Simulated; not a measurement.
A series of runs on GaS (P6_3/mmc).

```xyz
8
Lattice="3.5850 0.0000 0.0000 -1.7925 3.1047 0.0000 0.0000 0.0000 15.5000" Properties=species:S:1:pos:R:3 pbc="T T T"
Ga    0.0000    2.0698    2.6350
Ga    1.7925    1.0349   10.3850
Ga    0.0000    2.0698    5.1150
Ga    1.7925    1.0349   12.8650
S     0.0000    2.0698    9.3000
S     1.7925    1.0349    1.5500
S     0.0000    2.0698   13.9500
S     1.7925    1.0349    6.2000
```

The cell and positions come from the Crystallography Open Database and are kept as given unless a step says otherwise. PAW set soft_2, made with PBE.

Gaps on one mesh (6×6×2 mesh, 719 empty bands, screening to 150 eV) as the start is changed. Program: an electronic-structure code.

```
                         run  exact-exchange fraction  start gap (eV)  G0W0 gap (eV)
                         PBE                        0           1.576          2.415
 PBE with 5 % exact exchange                     0.05           1.845          2.523
PBE with 30 % exact exchange                      0.3           3.250          3.023
PBE with 60 % exact exchange                      0.6           5.038          3.546
PBE with 75 % exact exchange                     0.75           5.964          3.782
```

Fit the last column against the exact-exchange fraction by a straight line and predict the withheld run, PBE with 40 % exact exchange (exact-exchange fraction = 0.4). How good is the prediction?

Least squares: the means are x = 0.34 and y = 3.058 eV; Σ(x − x̄)(y − ȳ) = 0.7991 and Σ(x − x̄)² = 0.437, so the slope is 1.829.

G0W0: 2.436 +1.8285 x eV, with an r.m.s. residual of 0.023 eV. It predicts 3.168 eV; the run gave 3.205 eV, a miss of +0.037 eV, 3 % of the range of the series. The prediction is good.

The start's gap rises by 5.85 eV per unit and the G0W0 gap by 1.83 eV, 31 % of it: G0W0 removes part of the dependence on its start, not all.

Limits: not at the basis limit; no spin-orbit coupling.

Measured cost of this study's runs, whether or not they are used above (G0W0, GaS, 8 atoms, k-mesh 6×6×2, cutoff 420 eV, 719 empty bands, screening cutoff 150 eV, contour deformation), all on 1 × NVIDIA H100 80GB HBM3 (shared by up to 6 runs) with 3 threads of AMD EPYC 7R13 (Zen 3), shared host:

| level | runs | wall time |
| --- | --- | --- |
| PBE | 1 | 2 min |
| PBEh | 5 | 2.8 to 3.5 min each |

[Paths, hosts, dates, memory and timing lines, banners, echoed tables and standing remarks are left out of the program output.]

[Logs are printed without paths, hosts, clocks, repeated set-up lines and the standing remarks that a program may print on its own settings, such as how far it seeks lower states.]

[Runs of the session that timed out or met a known fault of the program may be left out.]

[Cells called generated may have been cut or substituted from an entry of the Crystallography Open Database or the Materials Project.]

[Hosts, paths, dates, database ids (printed as entryN), source tags and the programs' standing remarks are cut or masked in the printed files.]
